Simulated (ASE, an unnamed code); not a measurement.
## Zhiqinite (Fddd), TiSi2 (72 atoms): a reference run and its variants

The cell holds 72 atoms: 24 Ti and 48 Si. Its edges and angles: a = 14.319 Å, b = 8.236 Å, c = 8.523 Å, α = 90.0°, β = 90.0°, γ = 90.0°. It derives from TiSi2 (Fddd), repeated 3×1×1. TiSi2, space group Fddd, structure from the Crystallography Open Database, 3 x 1 x 1 conventional cells; every coordinate displaced by a Gaussian of 0.06 Å.

Geometry: as built.

Reference run: Kohn-Sham DFT, PBE, PAW (set soft_2), plane waves (unnamed code), cutoff 420 eV, k-mesh 1×2×2, gaussian smearing of 0.05 eV.

```
r.m.s. force component                           : 0.6983 eV/Å
pressure                                         : 3.827 GPa
spacing of highest filled and lowest empty level : 0.0285 eV
SCF cycles                                       : 7
time                                             : 32 s on 8 threads of Arm Neoverse V2, shared host
```

The database entry behind the starting cell is an old determination (1939), so it need not match the best structure at ambient conditions.

Q: Estimate how much each variant changes the results, and its time and memory.
- JTH PAW set (1230 eV)
- functional PBEsol
- accuracy low
- support functions high
- k-mesh 2×3×3
- functional BLYP
- cutoff 500 eV
- dispersion D4

Each row is set against the plane-wave reference (Kohn-Sham DFT, PBE, PAW (set soft_2), plane waves; r.m.s. force component 0.698 eV/Å). Energies are set beside the reference only for runs with its functional, potentials and electron count. The program adds a Pulay correction for the finite basis to its stress, so pressure follows the cutoff otherwise than in a code without one. Times are for 8 threads of Arm Neoverse V2, shared host. The reference's time includes the DOS and grids, which some other runs skip.

| run | Δ force, r.m.s. (meV/Å) | share of r.m.s. force (%) | Δ energy (meV/atom) | Δ pressure (GPa) | cycles | time | host memory (GiB) |
| --- | --- | --- | --- | --- | --- | --- | --- |
| reference | - | - | - | - | 7 | 32 s | 6.2 |
| JTH PAW set (1230 eV) | 3.65 | 0.522 | - | 0.162 | 10 | 2.5 min | 11 |
| functional PBEsol | 20.3 | 2.91 | - | -4.06 | 7 | 30 s | 6.3 |
| accuracy low | 0 | 0 | 0 | 0 | 7 | 30 s | 6.2 |
| support functions high | 0.138 | 0.0198 | -0.913 | -0.0131 | 11 | 2.4 min | 4.4 |
| k-mesh 2×3×3 | 49.6 | 7.10 | -14.2 | 0.12 | 7 | 2.1 min | 11 |
| functional BLYP | 46.0 | 6.58 | - | 6.87 | 7 | 31 s | 6.3 |
| cutoff 500 eV | 0.108 | 0.0154 | -0.455 | -0.0064 | 7 | 41 s | 7.9 |
| dispersion D4 | 5.80 | 0.831 | - | -4.49 | 7 | 31 s | 6.2 |

Accuracy low had no effect here: forces stay within 0.002 meV/Å and the energy within 0.002 meV/atom. Among the changes of functional, dispersion, potentials or spin set against this reference, functional BLYP moves the forces most, by 46 meV/Å r.m.s. (6.6 %). Among numerical settings that move the forces the force difference runs from 0.11 meV/Å (cutoff 500 eV) to 50 meV/Å (k-mesh 2×3×3). The tighter setting k-mesh 2×3×3 moves forces by 7.1 %, so the reference isn't converged in that respect. At 72 atoms the run with support functions high takes roughly 4.6 times the time of plane waves (whose run also made extra analyses, so the like-for-like ratio is larger), in 11 SCF cycles against 7. Differences between support functions and plane waves include what basis error the plane-wave run still has. 

[Logs are printed without paths, hosts, clocks, repeated set-up lines and the standing remarks that a program may print on its own settings, such as how far it seeks lower states.]

[Hosts, paths, dates, database ids (printed as entryN), source tags and the programs' standing remarks are cut or masked in the printed files.]
